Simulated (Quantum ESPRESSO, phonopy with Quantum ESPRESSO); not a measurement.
# PbF2 (Fluorocronite): heat capacity C_V against temperature, fitted and tested on a withheld row

The database entry behind the starting cell differs from later determinations by our own check (0.1 to 0.3 % short, probably kX units), so it need not match the best structure at ambient conditions.

System: PbF2 (Fluorocronite), 1 Pb and 2 F in the cell, space group Fm-3m. Cell as run: a = 4.109, b = 4.109, c = 4.109 Å, angles 60.0, 60.0, 60.0°, 3 atoms.

Method: DFT LDA, scalar-relativistic, plane waves, PseudoDojo norm-conserving pseudopotentials (Quantum ESPRESSO 7.5). Settings shared by all rows: cutoff 84 Ry, 6×6×6 k-mesh, fixed occupations, 2×2×2 q-mesh, acoustic sum rule “crystal”, DOS mesh 13×13×13. These are harmonic frequencies at zero temperature: anharmonic shifts and linewidths and thermal expansion are left out. Spin-orbit coupling is left out, which can matter for the heavy elements here. The q mesh stands for a supercell only 8.2 Å across, so branches between the solved wavevectors are rough.

Harmonic thermodynamic functions per atom, summed over the density of states scaled to three modes an atom; melting is ignored.

Computed values, one withheld:

```tsv
temperature (K)	heat capacity C_V (J/mol-atom/K)
0	0.00
50	7.60
100	15.93
200	21.86
300	?
400	24.09
500	24.39
600	24.56
700	24.66
800	24.72
900	24.77
1000	24.80
```

**Question.** Choose a law, fit it, and give the withheld heat capacity C_V (temperature = 300 K).

**Law.** At high temperature the harmonic heat capacity approaches 3R as C_V = 3R (1 − Θ²/20T² + b/T⁴), a parabola in 1/T², with Θ the second-moment Debye temperature. Only rows above 0.85 × 3R are used. In symbols, C_V = c0 + c1 w + c2 w², w = 10⁴/T², with heat capacity C_V in J/mol-atom/K.

**Fit.** Least squares on 8 rows gives c0 = 24.9411, c1 = -14.0276 and c2 = 6.8128.

```tsv
temperature (K)	w	computed	fit	computed − fit
200	0.25	21.86	21.860	0.000
400	0.0625	24.09	24.091	-0.001
500	0.04	24.39	24.391	-0.001
600	0.027778	24.56	24.557	0.003
700	0.020408	24.66	24.658	0.002
800	0.015625	24.72	24.724	-0.004
900	0.012346	24.77	24.769	0.001
1000	0.01	24.80	24.802	-0.002
```

The intercept, 24.94, stands against 3R = 24.94 J/(mol K). From the linear term, Θ = √(−20 × 10⁴ c1 / c0) = 335 K.

**Prediction.** At temperature = 300 K, w = 0.11111, so the law predicts 23.467 J/mol-atom/K. The computed value is 23.47 J/mol-atom/K, within one unit of its last digit of the prediction. The row lies between fitted rows, so this is an interpolation. The miss is of the size of the rounding of the printed values.

Wall times in the study that this comes from, which may hold more runs than are used here (LDA, PbF2, 3 atoms, k-mesh 6×6×6, cutoff 84 Ry), on shared hosts:

| program | run | q-mesh | hardware | wall time |
| --- | --- | --- | --- | --- |
| Quantum ESPRESSO's pw.x | SCF | – | 4 MPI ranks of Intel Xeon 6975P-C (Granite Rapids) | 4.3 s |
| Quantum ESPRESSO's ph.x | phonons by linear response | 2×2×2 | 4 MPI ranks of Intel Xeon 6975P-C (Granite Rapids) | 6 min |
| Quantum ESPRESSO's matdyn.x | phonon density of states | 2×2×2 | 1 thread of Intel Xeon 6975P-C (Granite Rapids) | 3.9 s |

Each time is that of one step. Some steps read the files of earlier runs, which need not all be listed here.

[Host names and launcher messages were left out of these logs when they were recorded.]

[Logs are printed without paths, hosts, clocks, repeated set-up lines and the standing remarks that a program may print on its own settings, such as how far it seeks lower states.]

[Hosts, paths, dates, database ids (printed as entryN), source tags and the programs' standing remarks are cut or masked in the printed files.]
